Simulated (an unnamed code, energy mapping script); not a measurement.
# EuS in the rock-salt structure: energy mapping under PBE+U (6 eV)

How strongly do the moments of EuS in the rock-salt structure couple under PBE+U (6 eV)? The plan is to run several orders and fit a Heisenberg model.

Calculated with the unnamed code; PBE with U = 6 eV on Eu f, ortho-atomic projectors; plane waves, U on orthogonalised atomic orbitals unless named otherwise, collinear spin, no spin–orbit coupling.

The experiments to compare with:

“The Influence of Yb Doping and Sintering Conditions on the Magnetocaloric and Mechanical Properties of EuS” (2022, pmc:9457925) reports for EuS, rock salt (NaCl type), by powder X-ray diffraction (spark plasma sintered compact, 1200 C): lattice constant a (cubic lattice constant, sintered at 1200 C (unit not printed …) 5.9691 Å [Sintered polycrystal; unit not printed; table column headed sulfurization condition …].

For EuS, rocksalt (bulk EuS, quoted from earlier work), “Interlayer coupling in EuS/SrS, EuS/PbSe and EuS/PbTe magnetic semiconductor superlatices” (2008, arxiv:0809.2529) quotes earlier work: ordering temperature (Curie temperature, unpressurised) 16.6 K [Literature value quoted from a cited high-pressure neutron diffraction study.].

This is a report of a sequence of runs, with most program output left out.

## Step 1: The starting structure

It takes space group Fm-3m (No. 225, cubic). The conventional cell has a = 5.998 Å, b = 5.998 Å, c = 5.998 Å, α = 90.00°, β = 90.00°, γ = 90.00°. Nearest to Eu lie 6 S at 3.00 Å. Nearest to S lie 6 Eu at 3.00 Å. rocksalt prototype, lattice guessed from radii. Farther neighbours and most contacts between anions are not listed.

This cell was built for the study (rocksalt prototype, lattice guessed from radii), not taken from an experiment; the compound need not form in this structure.

The cell was relaxed beforehand in the unnamed code under PBE with U = 6 eV on Eu f, ortho-atomic projectors, from parallel moments.

A Hubbard U penalises fractional filling of the shell. It raises the cost of virtual hops to the neighbours, so couplings that rest on such hops usually weaken.

## Step 2: Probe run

One run in the crystal's own cell, under PBE with U = 5.4 eV on Eu f, ortho-atomic projectors, shows which elements keep a moment. Transition or f elements with 0.3 μB or more enter the spin model; moments induced on other atoms do not.

The input, input.yaml:

```yaml
crystal:
  lattice:
    - [0.0, 2.998857262, 2.998857262]
    - [2.998857262, 0.0, 2.998857262]
    - [2.998857262, 2.998857262, 0.0]
  atoms:
    - { symbol: Eu, position: [0.0, 0.0, 0.0], spin: 7.0 }
    - { symbol: S, position: [0.5, 0.5, 0.5] }
magnetization:
  spin_polarized: true
kpoints:
  mp_grid: { grid: [7, 7, 7] }
hamiltonian:
  xc: pbe
  hubbard:
    sites: [{ species: Eu, l: f, u_eff: 5.4 }]
    projectors: ortho-atomic
scf:
  occupations: { method: fermi_dirac, width: 0.05 }
output:
  eigenvalues: true
```

Command:

```bash
$ dft run input.yaml --threads 4 --pin off --max-ram 8192MiB --backend cpu --events-out ev --progress --plain --runs-dir out
```

Run time: 2.6 s. Hardware: 4 threads of Arm Neoverse V1, shared host; peak memory 0.36 GiB.

Spin moment in the sphere by atom:

| atom | spin moment in the sphere (μB) |
| --- | --- |
| Eu1 | 6.88 |
| S2 | -0.06 |

The run ends ferromagnetic; Eu carries the moments.

## Step 3: A run to fix the orbital filling

A corrected shell can settle in several orbital fillings. One parallel run, with an occupation width a fifth wider than the orders use, therefore is to supply the occupation matrices. All orders start from them.

input.yaml, the sections that differ from step 2:

```yaml
hamiltonian:
  xc: pbe
  hubbard:
    sites: [{ species: Eu, l: f, u_eff: 6.0 }]
    projectors: ortho-atomic
scf:
  occupations: { method: fermi_dirac, width: 0.06 }
# crystal, magnetization, kpoints, output: as in step 2
```

The job ended after 2.4 s (4 threads; peak memory 0.36 GiB; 7.8 s of CPU time).

This step gave:

```yaml
final_state: ferromagnetic
electrons_in_the_corrected_shells: 6.969 e
largest_moment: 6.881 μB
```

## Step 4: Parallel start in cell A (4 atoms)

Each cell gets its own parallel run on the same mesh, so that most of the mesh error cancels in the differences.

The input, input.yaml:

```yaml
crystal:
  lattice:
    - [0.0, -2.998857262, -2.998857262]
    - [0.0, 2.998857262, -2.998857262]
    - [5.997714524, 0.0, 0.0]
  atoms:
    - { symbol: Eu, position: [0.5, 0.5, 0.5], spin: 7.0 }
    - { symbol: Eu, position: [0.0, 0.0, 0.0], spin: 7.0 }
    - { symbol: S, position: [0.5, 0.5, 0.0] }
    - { symbol: S, position: [0.0, 0.0, 0.5] }
magnetization:
  spin_polarized: true
kpoints:
  mp_grid: { grid: [6, 6, 5] }
hamiltonian:
  xc: pbe
  hubbard:
    sites:
      - { species: Eu, l: f, u_eff: 6.0 }
      - { site: 0, l: f, u_eff: 6.0, starting_ns: [{ spin: up, occupation_matrix: eu1_major }, { spin: down, occupation_matrix: eu1_minor }] }
      - { site: 1, l: f, u_eff: 6.0, starting_ns: [{ spin: up, occupation_matrix: eu1_major }, { spin: down, occupation_matrix: eu1_minor }] }
    projectors: ortho-atomic
    occupation_matrices:
      eu1_major:
        matrix:
          - [0.992, 0.0, 0.0, 0.0, 0.0, 0.0, 0.0]
          - [0.0, 0.994, 0.0, 0.0, 0.0, 0.001, 0.0]
          - [0.0, 0.0, 0.994, 0.0, 0.0, 0.0, -0.001]
          - [0.0, 0.0, 0.0, 0.995, 0.0, 0.0, 0.0]
          - [0.0, 0.0, 0.0, 0.0, 0.995, 0.0, 0.0]
          - [0.0, 0.001, 0.0, 0.0, 0.0, 0.993, 0.0]
          - [0.0, 0.0, -0.001, 0.0, 0.0, 0.0, 0.993]
      eu1_minor:
        matrix:
          - [0.003, 0.0, 0.0, 0.0, 0.0, 0.0, 0.0]
          - [0.0, 0.002, 0.0, 0.0, 0.0, -0.001, 0.0]
          - [0.0, 0.0, 0.002, 0.0, 0.0, 0.0, 0.001]
          - [0.0, 0.0, 0.0, 0.001, 0.0, 0.0, 0.0]
          - [0.0, 0.0, 0.0, 0.0, 0.001, 0.0, 0.0]
          - [0.0, -0.001, 0.0, 0.0, 0.0, 0.002, 0.0]
          - [0.0, 0.0, 0.001, 0.0, 0.0, 0.0, 0.002]
scf:
  occupations: { method: fermi_dirac, width: 0.05 }
output:
  eigenvalues: true
  write_density: true
  write_potential: true
  elf: true
  volumetric_format: npy
```

Run time: 11 s. Hardware: 4 threads; peak memory 0.6 GiB.

Spin moment in the sphere by atom:

| atom | spin moment in the sphere (μB) |
| --- | --- |
| Eu1 | 6.88 |
| Eu2 | 6.88 |
| S3 | -0.06 |
| S4 | -0.06 |

The run ends ferromagnetic.

Spin density in the ac plane of the conventional cell at fractional y = 0.000, with atoms of Eu and S within 0.2 Å of it.

Values in e/Å³, 9 rows by 16 columns, each cell a mean:
```
 6  2  0  0  0  0  0  0  0  0  0  0  0  0  1  4
 0  0  0  0  0  0  0  0  0  0  0  0  0  0  0  0
 0  0  0  0  0  0  0  0  0  0  0  0  0  0  0  0
 0  0  0  0  0  0  0  2  3  1  0  0  0  0  0  0
 0  0  0  0  0  0  1  9 12  4  0  0  0  0  0  0
 0  0  0  0  0  0  0  1  1  0  0  0  0  0  0  0
 0  0  0  0  0  0  0  0  0  0  0  0  0  0  0  0
 0  0  0  0  0  0  0  0  0  0  0  0  0  0  0  0
10  3  0  0  0  0  0  0  0  0  0  0  0  0  1  7
```
Columns run along a (6.0 Å), rows up along c (6.0 Å), edges of the conventional cell, whose origin can differ from the input's. Atoms in or near the plane, at fractional coordinates: Eu at (0.50, 0.50), Eu at (0.00, 0.00), S at (0.00, 0.50), S at (0.50, 0.00).

ELF in the ac plane of the conventional cell at fractional y = 0.000, with atoms of Eu and S within 0.2 Å of it. It is the smooth field of the valence electrons, not physical close to the nuclei.

Ten even steps from '0' (0.05) to '9' (0.85), each cell a mean:
```
37832897249941685
88611799899940378
65201589999720136
11000234544310001
44310001110001244
99851025653003789
89971168887304999
27972387358515994
06972386038615982
68972278678514997
99961047886203899
87630002331002577
22100011221100112
32000367777510013
87401699999830268
78722798679941587
16832895028941683
```
Columns run along a (6.0 Å), rows up along c (6.0 Å), edges of the conventional cell, whose origin can differ from the input's. Atoms in or near the plane, at fractional coordinates: Eu at (0.50, 0.50), Eu at (0.00, 0.00), S at (0.00, 0.50), S at (0.50, 0.00).

## Step 5: Run 2 (compensated +−; cell A, 4 atoms)

This order reverses 8 of the 12 neighbours at 4.24 Å, 0 of the 6 neighbours at 6.00 Å and 16 of the 24 neighbours at 7.35 Å, counted for an average magnetic atom.

input.yaml: that of step 4 with these lines changed.

```diff
@@ -7,3 +7,3 @@
     - { symbol: Eu, position: [0.5, 0.5, 0.5], spin: 7.0 }
-    - { symbol: Eu, position: [0.0, 0.0, 0.0], spin: 7.0 }
+    - { symbol: Eu, position: [0.0, 0.0, 0.0], spin: -7.0 }
     - { symbol: S, position: [0.5, 0.5, 0.0] }
@@ -20,3 +20,3 @@
       - { site: 0, l: f, u_eff: 6.0, starting_ns: [{ spin: up, occupation_matrix: eu1_major }, { spin: down, occupation_matrix: eu1_minor }] }
-      - { site: 1, l: f, u_eff: 6.0, starting_ns: [{ spin: up, occupation_matrix: eu1_major }, { spin: down, occupation_matrix: eu1_minor }] }
+      - { site: 1, l: f, u_eff: 6.0, starting_ns: [{ spin: up, occupation_matrix: eu1_minor }, { spin: down, occupation_matrix: eu1_major }] }
     projectors: ortho-atomic
```

Wall time 8.7 s (4 threads); peak memory 0.63 GiB.

Spin moment in the sphere by atom:

| atom | spin moment in the sphere (μB) |
| --- | --- |
| Eu1 | 6.88 |
| Eu2 | -6.88 |
| S3 | 0.02 |
| S4 | -0.02 |

The run ends antiferromagnetic, 6.09 meV a magnetic atom above the parallel order of its cell.

Spin density in the ac plane of the conventional cell at fractional y = 0.000, with atoms of Eu and S within 0.2 Å of it.

Values in e/Å³, 9 rows by 16 columns, each cell a mean:
```
 -6  -2   0   0   0   0   0   0   0   0   0   0   0   0  -1  -4
  0   0   0   0   0   0   0   0   0   0   0   0   0   0   0   0
  0   0   0   0   0   0   0   0   0   0   0   0   0   0   0   0
  0   0   0   0   0   0   0   2   3   1   0   0   0   0   0   0
  0   0   0   0   0   0   1   9  12   4   0   0   0   0   0   0
  0   0   0   0   0   0   0   1   1   0   0   0   0   0   0   0
  0   0   0   0   0   0   0   0   0   0   0   0   0   0   0   0
  0   0   0   0   0   0   0   0   0   0   0   0   0   0   0   0
-10  -3   0   0   0   0   0   0   0   0   0   0   0   0  -1  -7
```
Columns run along a (6.0 Å), rows up along c (6.0 Å), edges of the conventional cell, whose origin can differ from the input's. Atoms in or near the plane, at fractional coordinates: Eu at (0.50, 0.50), Eu at (0.00, 0.00), S at (0.00, 0.50), S at (0.50, 0.00).

ELF in the ac plane of the conventional cell at fractional y = 0.000, with atoms of Eu and S within 0.2 Å of it. It is the smooth field of the valence electrons, not physical close to the nuclei.

Ten even steps from '_' (0.05) to '@' (0.85), each cell a mean:
```
--##%%--::%%@@##::==@@@@==..**%%++
%%%%**....##@@@@%%@@@@@@==__--##%%
**++::__..++%%@@@@@@@@##::__..--**
....______::--==++====--..______..
====--..______......______..::====
@@@@%%++..__::++**++--____--##%%@@
%%@@@@##....**%%%%%%##--__==@@@@@@
::##@@##::--%%##--++%%++..++@@@@==
__**@@##::--%%**__--%%**..++@@%%::
**%%@@##::::##%%**##%%++..==@@@@##
@@@@@@**..__==##%%%%**::__--%%@@@@
%%##**--______::----..____::++####
::::..______..::::::....____....::
--::______--**########++..____..--
%%##==__..**@@@@@@@@@@%%--__::**%%
##%%##::::##@@%%**##@@@@==..++%%##
..**%%--::%%@@++__::%%@@==..**%%--
```
Columns run along a (6.0 Å), rows up along c (6.0 Å), edges of the conventional cell, whose origin can differ from the input's. Atoms in or near the plane, at fractional coordinates: Eu at (0.50, 0.50), Eu at (0.00, 0.00), S at (0.00, 0.50), S at (0.50, 0.00).

## Step 6: Parallel start in cell B (4 atoms)

The parallel order again, as the reference for this cell.

This run holds the same structure in another cell (c 5.998 → 7.346 Å, α 90.0 → 73.2°, β 90.0 → 73.2°, γ 90.0 → 60.0°).

input.yaml: that of step 5 with these lines changed.

```diff
@@ -3,9 +3,9 @@
     - [0.0, -2.998857262, -2.998857262]
-    - [0.0, 2.998857262, -2.998857262]
-    - [5.997714524, 0.0, 0.0]
+    - [-2.998857262, 0.0, -2.998857262]
+    - [2.998857262, 2.998857262, -5.997714524]
   atoms:
     - { symbol: Eu, position: [0.5, 0.5, 0.5], spin: 7.0 }
-    - { symbol: Eu, position: [0.0, 0.0, 0.0], spin: -7.0 }
-    - { symbol: S, position: [0.5, 0.5, 0.0] }
-    - { symbol: S, position: [0.0, 0.0, 0.5] }
+    - { symbol: Eu, position: [0.0, 0.0, 0.0], spin: 7.0 }
+    - { symbol: S, position: [0.75, 0.75, 0.75] }
+    - { symbol: S, position: [0.25, 0.25, 0.25] }
 magnetization:
@@ -13,3 +13,3 @@
 kpoints:
-  mp_grid: { grid: [6, 6, 5] }
+  mp_grid: { grid: [7, 7, 7] }
 hamiltonian:
@@ -20,3 +20,3 @@
       - { site: 0, l: f, u_eff: 6.0, starting_ns: [{ spin: up, occupation_matrix: eu1_major }, { spin: down, occupation_matrix: eu1_minor }] }
-      - { site: 1, l: f, u_eff: 6.0, starting_ns: [{ spin: up, occupation_matrix: eu1_minor }, { spin: down, occupation_matrix: eu1_major }] }
+      - { site: 1, l: f, u_eff: 6.0, starting_ns: [{ spin: up, occupation_matrix: eu1_major }, { spin: down, occupation_matrix: eu1_minor }] }
     projectors: ortho-atomic
@@ -45,5 +45 @@
   eigenvalues: true
-  write_density: true
-  write_potential: true
-  elf: true
-  volumetric_format: npy
```

Wall time 23 s (4 threads); peak memory 0.92 GiB; 79 s of CPU time.

The run ends ferromagnetic. For each magnetic atom its energy differs from the parallel run of the first cell by -0.25 meV, an error that one common reference would have brought in.

## Step 7: Run 4 (compensated +−; cell B, 4 atoms)

This order reverses 6 of the 12 neighbours at 4.24 Å, 6 of the 6 neighbours at 6.00 Å and 12 of the 24 neighbours at 7.35 Å, counted for an average magnetic atom.

input.yaml: that of step 6 with these lines changed.

```diff
@@ -7,3 +7,3 @@
     - { symbol: Eu, position: [0.5, 0.5, 0.5], spin: 7.0 }
-    - { symbol: Eu, position: [0.0, 0.0, 0.0], spin: 7.0 }
+    - { symbol: Eu, position: [0.0, 0.0, 0.0], spin: -7.0 }
     - { symbol: S, position: [0.75, 0.75, 0.75] }
@@ -20,3 +20,3 @@
       - { site: 0, l: f, u_eff: 6.0, starting_ns: [{ spin: up, occupation_matrix: eu1_major }, { spin: down, occupation_matrix: eu1_minor }] }
-      - { site: 1, l: f, u_eff: 6.0, starting_ns: [{ spin: up, occupation_matrix: eu1_major }, { spin: down, occupation_matrix: eu1_minor }] }
+      - { site: 1, l: f, u_eff: 6.0, starting_ns: [{ spin: up, occupation_matrix: eu1_minor }, { spin: down, occupation_matrix: eu1_major }] }
     projectors: ortho-atomic
```

It took 9.9 s on 4 threads; peak memory 0.9 GiB; 38 s of CPU time.

The run ends antiferromagnetic, 3.47 meV a magnetic atom above the parallel order of its cell.

## Step 8: Parallel start in cell C (6 atoms)

input.yaml: that of step 7 with these lines changed.

```diff
@@ -3,9 +3,11 @@
     - [0.0, -2.998857262, -2.998857262]
-    - [-2.998857262, 0.0, -2.998857262]
-    - [2.998857262, 2.998857262, -5.997714524]
+    - [-5.997714524, 0.0, 0.0]
+    - [2.998857262, 5.997714524, -2.998857262]
   atoms:
-    - { symbol: Eu, position: [0.5, 0.5, 0.5], spin: 7.0 }
-    - { symbol: Eu, position: [0.0, 0.0, 0.0], spin: -7.0 }
-    - { symbol: S, position: [0.75, 0.75, 0.75] }
-    - { symbol: S, position: [0.25, 0.25, 0.25] }
+    - { symbol: Eu, position: [0.666666667, 0.666666667, 0.333333333], spin: 7.0 }
+    - { symbol: Eu, position: [0.333333333, 0.333333333, 0.666666667], spin: 7.0 }
+    - { symbol: Eu, position: [0.0, 0.0, 0.0], spin: 7.0 }
+    - { symbol: S, position: [0.666666667, 0.166666667, 0.333333333] }
+    - { symbol: S, position: [0.333333333, 0.833333333, 0.666666667] }
+    - { symbol: S, position: [0.0, 0.5, 0.0] }
 magnetization:
@@ -20,3 +22,4 @@
       - { site: 0, l: f, u_eff: 6.0, starting_ns: [{ spin: up, occupation_matrix: eu1_major }, { spin: down, occupation_matrix: eu1_minor }] }
-      - { site: 1, l: f, u_eff: 6.0, starting_ns: [{ spin: up, occupation_matrix: eu1_minor }, { spin: down, occupation_matrix: eu1_major }] }
+      - { site: 1, l: f, u_eff: 6.0, starting_ns: [{ spin: up, occupation_matrix: eu1_major }, { spin: down, occupation_matrix: eu1_minor }] }
+      - { site: 2, l: f, u_eff: 6.0, starting_ns: [{ spin: up, occupation_matrix: eu1_major }, { spin: down, occupation_matrix: eu1_minor }] }
     projectors: ortho-atomic
```

Wall time 62 s (4 threads); peak memory 1.6 GiB.

The run ends ferromagnetic. For each magnetic atom its energy differs from the parallel run of the first cell by -0.37 meV, an error that one common reference would have brought in.

## Step 9: Run 6 (uncompensated ++−; cell C, 6 atoms)

This order reverses 6.67 of the 12 neighbours at 4.24 Å, 2.67 of the 6 neighbours at 6.00 Å and 8 of the 24 neighbours at 7.35 Å, counted for an average magnetic atom.

input.yaml: that of step 8 with these lines changed.

```diff
@@ -8,3 +8,3 @@
     - { symbol: Eu, position: [0.333333333, 0.333333333, 0.666666667], spin: 7.0 }
-    - { symbol: Eu, position: [0.0, 0.0, 0.0], spin: 7.0 }
+    - { symbol: Eu, position: [0.0, 0.0, 0.0], spin: -7.0 }
     - { symbol: S, position: [0.666666667, 0.166666667, 0.333333333] }
@@ -23,3 +23,3 @@
       - { site: 1, l: f, u_eff: 6.0, starting_ns: [{ spin: up, occupation_matrix: eu1_major }, { spin: down, occupation_matrix: eu1_minor }] }
-      - { site: 2, l: f, u_eff: 6.0, starting_ns: [{ spin: up, occupation_matrix: eu1_major }, { spin: down, occupation_matrix: eu1_minor }] }
+      - { site: 2, l: f, u_eff: 6.0, starting_ns: [{ spin: up, occupation_matrix: eu1_minor }, { spin: down, occupation_matrix: eu1_major }] }
     projectors: ortho-atomic
```

The job ended after 55 s (4 threads; peak memory 1.7 GiB; 3.5 min of CPU time).

The run ends ferrimagnetic, 4.65 meV a magnetic atom above the parallel order of its cell.

## Step 10: Parallel start in cell D (6 atoms)

This run holds the same structure in another cell (b 5.998 → 4.241 Å, c 7.346 → 10.388 Å, α 114.1 → 90.0°, β 106.8 → 90.0°, γ 90.0 → 120.0°).

The input, input.yaml:

```yaml
crystal:
  lattice:
    - [0.0, 2.998857262, 2.998857262]
    - [-2.998857262, 0.0, -2.998857262]
    - [-5.997714524, -5.997714524, 5.997714524]
  atoms:
    - { symbol: Eu, position: [0.0, 0.0, 0.0], spin: 7.0 }
    - { symbol: Eu, position: [0.333333333, 0.666666667, 0.666666667], spin: 7.0 }
    - { symbol: Eu, position: [0.666666667, 0.333333333, 0.333333333], spin: 7.0 }
    - { symbol: S, position: [0.666666667, 0.333333333, 0.833333333] }
    - { symbol: S, position: [0.0, 0.0, 0.5] }
    - { symbol: S, position: [0.333333333, 0.666666667, 0.166666667] }
magnetization:
  spin_polarized: true
kpoints:
  mp_grid: { grid: [7, 7, 3] }
hamiltonian:
  xc: pbe
  hubbard:
    sites:
      - { species: Eu, l: f, u_eff: 6.0 }
      - { site: 0, l: f, u_eff: 6.0, starting_ns: [{ spin: up, occupation_matrix: eu1_major }, { spin: down, occupation_matrix: eu1_minor }] }
      - { site: 1, l: f, u_eff: 6.0, starting_ns: [{ spin: up, occupation_matrix: eu1_major }, { spin: down, occupation_matrix: eu1_minor }] }
      - { site: 2, l: f, u_eff: 6.0, starting_ns: [{ spin: up, occupation_matrix: eu1_major }, { spin: down, occupation_matrix: eu1_minor }] }
    projectors: ortho-atomic
    occupation_matrices:
      eu1_major:
        matrix:
          - [0.992, 0.0, 0.0, 0.0, 0.0, 0.0, 0.0]
          - [0.0, 0.994, 0.0, 0.0, 0.0, 0.001, 0.0]
          - [0.0, 0.0, 0.994, 0.0, 0.0, 0.0, -0.001]
          - [0.0, 0.0, 0.0, 0.995, 0.0, 0.0, 0.0]
          - [0.0, 0.0, 0.0, 0.0, 0.995, 0.0, 0.0]
          - [0.0, 0.001, 0.0, 0.0, 0.0, 0.993, 0.0]
          - [0.0, 0.0, -0.001, 0.0, 0.0, 0.0, 0.993]
      eu1_minor:
        matrix:
          - [0.003, 0.0, 0.0, 0.0, 0.0, 0.0, 0.0]
          - [0.0, 0.002, 0.0, 0.0, 0.0, -0.001, 0.0]
          - [0.0, 0.0, 0.002, 0.0, 0.0, 0.0, 0.001]
          - [0.0, 0.0, 0.0, 0.001, 0.0, 0.0, 0.0]
          - [0.0, 0.0, 0.0, 0.0, 0.001, 0.0, 0.0]
          - [0.0, -0.001, 0.0, 0.0, 0.0, 0.002, 0.0]
          - [0.0, 0.0, 0.001, 0.0, 0.0, 0.0, 0.002]
scf:
  occupations: { method: fermi_dirac, width: 0.05 }
output:
  eigenvalues: true
```

The job ended after 28 s (4 threads; peak memory 0.99 GiB).

The run ends ferromagnetic. For each magnetic atom its energy differs from the parallel run of the first cell by -0.27 meV, an error that one common reference would have brought in.

(Part 1 of 2 ends here.)

[Logs and program files are shortened in this print: banners, set-up blocks, solver, clock and traceback lines can be left out without a mark of their own.]

[Logs are printed without paths, hosts, clocks, repeated set-up lines and the standing remarks that a program may print on its own settings, such as how far it seeks lower states.]

[Hosts, paths, dates, database ids (printed as entryN), source tags and the programs' standing remarks are cut or masked in the printed files.]

[Where a cell is said to come from a database of computed structures, the database is the Materials Project.]
